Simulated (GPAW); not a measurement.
# Boron arsenide: fall of the electronic dielectric constant under a 1 eV scissors shift, estimated from one oscillator

Density-functional calculations in the local-density approximation (LDA) place the empty bands of a semiconductor too low. A common remedy, the scissors correction, raises them all by one energy Δ. Anyone who uses the calculated refractive index of boron arsenide then needs to know how much the dielectric constant drops. Two values below the absorption edge are enough for an estimate, without repeating the sum over bands.

BAs in space group F-43m has the cubic zinc-blende structure, so one dielectric constant serves all directions. Its fundamental gap is indirect, but with the nuclei held fixed light drives only vertical transitions, and the edge that matters here is the larger direct gap.

| quantity | symbol | value | unit | origin |
| --- | --- | --- | --- | --- |
| origin of the cell | $\text{cell}$ | measured (diffraction) | – | structure |
| k-point mesh of the calculation | $\mathbf{k}$ | 18×18×18 | – | setting of the run |
| Lorentzian broadening of the spectrum | $\eta$ | 0.1 | eV | setting of the run |
| least direct gap on the mesh | $E_g^{dir}$ | 3.271 | eV | computed [1] |
| scissors shift | $\Delta$ | 1 | eV | chosen condition |
| static ε₁, unshifted, without local fields | $\varepsilon(0)$ | 10.105 | – | computed [2] |
| photon energy below the edge | $E_b$ | 1.626 | eV | chosen condition |
| ε₁ there, unshifted | $\varepsilon(E_b)$ | 11.041 | – | computed [2] |
| static ε₁, unshifted, with local fields (RPA) | $\varepsilon_{LF}(0)$ | 9.472 | – | computed [2] |

[1] Computed: GPAW 26.7.0, DFT, LDA, plane-wave PAW (GPAW data sets), scalar-relativistic, bands on a dense mesh at fixed density.

[2] Computed: GPAW 26.7.0, DFT, LDA, plane-wave PAW (GPAW data sets), scalar-relativistic, linear-response TDDFT, optical limit.

## From a driven electron to the dielectric constant

Let a field $F\cos\omega t$ along $x$ act on an electron in a filled state $v$, with perturbation $eFx\cos\omega t$. To first order, the amplitude $c(t)$ of an empty state $c$ at the same $\mathbf{k}$, taken relative to the phase of $v$, obeys

$$i\hbar\,\dot c = E_{cv}\,c + eF x_{cv}\cos\omega t ,\qquad E_{cv}=E_c-E_v .$$

With $E=\hbar\omega$, the driven solution is

$$c(t) = -\frac{eFx_{cv}}{2}\left[\frac{e^{-i\omega t}}{E_{cv}-E}+\frac{e^{i\omega t}}{E_{cv}+E}\right].$$

The induced dipole, $-e\cdot 2\,\mathrm{Re}(x_{cv}^{*}c)$, is therefore

$$e^2F\,|x_{cv}|^2\,\frac{2E_{cv}}{E_{cv}^2-E^2}\cos\omega t .$$

Two spins double it. Summing over bands and $N_k$ points, dividing by the volume $N_kV$ and using $\varepsilon-1=4\pi P/F$ in Gaussian units gives

$$\varepsilon(E)-1=\frac{16\pi e^2}{N_kV}\sum_{k,v,c}|x_{cv}|^2\frac{E_{cv}}{E_{cv}^2-E^2},\qquad
\varepsilon(0)-1=\frac{16\pi e^2}{N_kV}\sum_{k,v,c}\frac{|x_{cv}|^2}{E_{cv}} .$$

Two approximations have entered: the electrons respond independently, without attraction between electron and hole, and the field is uniform within the cell. The second is relaxed later through local fields.

## What the shift changes

The scissors operator adds Δ to every empty state and leaves the orbitals alone. The elements $x_{cv}$ stay as they were, and $E_{cv}$ becomes $E_{cv}+\Delta$. Each transition's share of $\varepsilon(0)-1$ is multiplied by $E_{cv}/(E_{cv}+\Delta)$.

The absorptive part follows from $E\to E+i0$:

$$\varepsilon_2(E)=\frac{8\pi^2e^2}{N_kV}\sum_{k,v,c}|x_{cv}|^2\,\delta(E_{cv}-E).$$

It carries no further energy factor, so it moves up rigidly with its height kept.

The momentum elements are unchanged too, but light couples to the velocity. The scissors operator does not commute with $x$, and the velocity element becomes $\dot x_{cv}=(i/\hbar)(E_{cv}+\Delta)x_{cv}$. Putting the unchanged momentum in its place would wrongly scale each share by the cube of the ratio.

## One oscillator in place of the sum

Now let all transitions have one energy $E_0$:

$$\varepsilon(E)-1=(\varepsilon(0)-1)\frac{E_0^2}{E_0^2-E^2}.$$

The ratio of the susceptibilities at zero and at $E_b$ is then $q=1-E_b^2/E_0^2$, which fixes $E_0$:

$$q=\frac{\varepsilon(0)-1}{\varepsilon(E_b)-1}=\frac{10.105-1}{11.041-1}=0.90678$$

$$E_0=\frac{E_b}{\sqrt{1-q}}=\frac{1.626\ \text{eV}}{\sqrt{1-0.90678}}=5.33\ \text{eV}$$

This lies well above the direct gap of 3.271 eV, as an average over the whole absorption should. The shift of 1 eV gives

$$f=\frac{E_0}{E_0+\Delta}=\frac{5.33}{5.33+1.000}=0.8420$$

$$\varepsilon_\Delta(0)=1+(\varepsilon(0)-1)f=1+(10.105-1)\times0.8420=8.666$$

Applying the same factor to the constant with local fields gives

$$\varepsilon_{\Delta,LF}(0)=1+(\varepsilon_{LF}(0)-1)f=1+(9.472-1)\times0.8420=8.133$$

Since $n=\sqrt{\varepsilon}$, the refractive index falls by

$$-\frac{\delta n}{n}=100\times\left(1-\sqrt{\frac{8.133}{9.472}}\right)=7.3\ \%$$

A floor follows from placing all the strength at the direct gap, where the shift has its greatest effect:

$$\varepsilon_{\min}=1+\frac{(\varepsilon(0)-1)E_g^{dir}}{E_g^{dir}+\Delta}=1+\frac{(10.105-1)\times3.271}{3.271+1.000}=1+\frac{29.78}{4.271}=7.973$$

| step | symbol | value | unit |
| --- | --- | --- | --- |
| ratio of the susceptibilities | $q$ | 0.90678 | – |
| oscillator energy | $E_0$ | 5.33 | eV |
| scaling factor | $f$ | 0.8420 | – |
| shifted dielectric constant, no local fields | $\varepsilon_\Delta(0)$ | 8.666 | – |
| shifted constant with local fields, same factor | $\varepsilon_{\Delta,LF}(0)$ | 8.133 | – |
| relative fall of the refractive index | $-\delta n/n$ | 7.3 | % |
| lower bound: all strength at the edge | $\varepsilon_{\min}$ | 7.973 | – |

## Which way the estimate errs

The oscillator value is itself a floor, and a tighter one. Let $w_i$ be the share of transition $i$ in $\varepsilon(0)-1$, with $\sum w_i=1$, and let $u_i=1/E_i^2$ have the mean $\bar u$. The dispersion gives

$$\frac1q=\sum_i\frac{w_i}{1-E_b^2u_i}\ \ge\ \frac{1}{1-E_b^2\bar u},$$

because the function is convex in $u$. Hence $1/E_0^2\ge\bar u$. The true scaling factor is the mean of $g(u)=1/(1+\Delta\sqrt u)$, which is convex and falling, so

$$\sum_i w_i\,g(u_i)\ \ge\ g(\bar u)\ \ge\ g(1/E_0^2)=f .$$

Any spread of transition energies makes the true fall smaller than the estimate. The broadening of 0.1 eV is far smaller than the distance from $E_b$ to the direct gap; it enters only through the square of such ratios and is negligible.

The size of the miss can be argued roughly. Different averages over one distribution differ by about the square of its relative spread. A spread of a quarter to a third, a conjecture for absorption that starts near 3.3 eV and reaches to about 10 eV, makes $E_0$ too low by 5 to 10 per cent. Since $d\ln f/d\ln E_0=1-f$, a tenth more in $E_0$ raises $f$ by under two per cent, and the dielectric constant by about 0.1.

Local fields call for a second upward correction. Write the static dielectric matrix as $1+A$, with head $A_{00}$, wing $a$ and body $B$. Block inversion gives

$$\varepsilon_{LF}-1=A_{00}-a^\dagger(1+B)^{-1}a .$$

If all of $A$ shrinks by $f$, this becomes

$$f\left[A_{00}-a^\dagger(1/f+B)^{-1}a\right],$$

which exceeds $f(\varepsilon_{LF}-1)$ because $1/f>1$. The reduction by local fields, about 0.63 before the shift (10.105 less 9.472), thus shrinks faster than the head does. This lifts the result by less than 0.1. The wing and body need not share the head's factor exactly, so a small correction downward is also possible.

## Committed values

- **Without local fields:** $\varepsilon_\Delta(0)=8.67$, with an error of $+0.15$ and $-0.02$. The upper side covers the spread of transition energies; the lower side covers only rounding and numerical error. The fall is 1.44, or about 14 per cent.
- **With local fields:** $\varepsilon_{\Delta,LF}(0)=8.13$, with an error of $+0.2$ and $-0.05$. The upper side adds the faster shrinking of the local-field reduction; the lower side allows for unequal scaling within the matrix. The fall is 1.34, again about 14 per cent.

These error bars apply to calculations with the same rigid shift. For a real crystal, a band-dependent correction and the attraction between electron and hole also matter; the attraction would give back part of the fall.

## Both bars held, on the side foretold

| quantity | by hand | reference | unit | hand value less reference |
| --- | --- | --- | --- | --- |
| without local fields, against the sum over states with shifted bands | 8.666 | 8.730 (a) | – | −0.064 (−0.7 %) |
| with local fields, against the RPA calculation with shifted bands | 8.133 | 8.233 (a) | – | −0.10 (−1.2 %) |

(a) Full calculation, as in [2].

Both references are full calculations with the same orbitals and the same shift, and both lie inside the error bars. The percentages in the table flatter the estimate, because most of the dielectric constant was an input. The quantity asked for was the fall. Without local fields the full calculation falls from 10.105 to 8.730, and the estimated fall is about 5 per cent too large; with them it falls from 9.472 to 8.233, and the estimated fall is about 8 per cent too large.

The first miss has the sign that the convexity argument required. Dispersion below the edge favours low-energy transitions more strongly than the shift does, so it yields too low an $E_0$. Through $d\ln f/d\ln E_0=1-f$, the miss of 0.064 corresponds to an oscillator energy about 5 per cent higher, roughly 5.6 eV.

With local fields, that same 0.064 is joined by a further 0.036. The common factor left a local-field reduction of about 0.53 (8.666 less 8.133), while the full calculation leaves about 0.50 (8.730 less 8.233). The reduction does shrink faster than the head of the matrix, as the block inversion indicated.

The committed values deserve less credit than the bars. Having shown that the oscillator result without local fields was a floor, the prediction should have moved its central value up instead of committing the floor itself.

## What the shift says about BAs

For a rigid shift of 1 eV, the electronic dielectric constant of BAs falls by about 13 to 14 per cent. With all the strength at the direct gap the fall would have been half as large again. The static response comes mainly from transitions well above that gap, which is why a substantial error in the gap does only moderate damage to the dielectric constant.

One oscillator suffices for this average, but not for the spectrum near the edge, and it becomes less safe as the shift grows or the absorption spreads more widely. Nor does the agreement test the shift itself: 1 eV was chosen, and a real correction varies from band to band. Electron-hole attraction, absent from both the estimate and the reference, would raise the constant again, so the shifted value need not be closer to a measured one.

Measured cost of this study's runs, whether or not they are used above (GPAW, LDA, BAs, 2 atoms, cutoff 450 eV), on shared hosts:

| run | k-mesh | local-field cutoff | hardware | runs | wall time |
| --- | --- | --- | --- | --- | --- |
| SCF | 8×8×8 | – | 1 thread of Intel Xeon at 2.80GHz (Skylake/Cascade Lake) | 1 | 10 s |
| states at fixed density | 18×18×18 | – | 1 thread of Arm Neoverse V1 | 1 | 56 s |
| dielectric function | 18×18×18 | 60 eV | 1 thread of Arm Neoverse V1 | 2 | 8 to 8.1 s each |

Each time is that of one step. Some steps read the files of earlier runs, which need not all be listed here.

[Starting structures of one or more of these runs were taken from the Crystallography Open Database.]
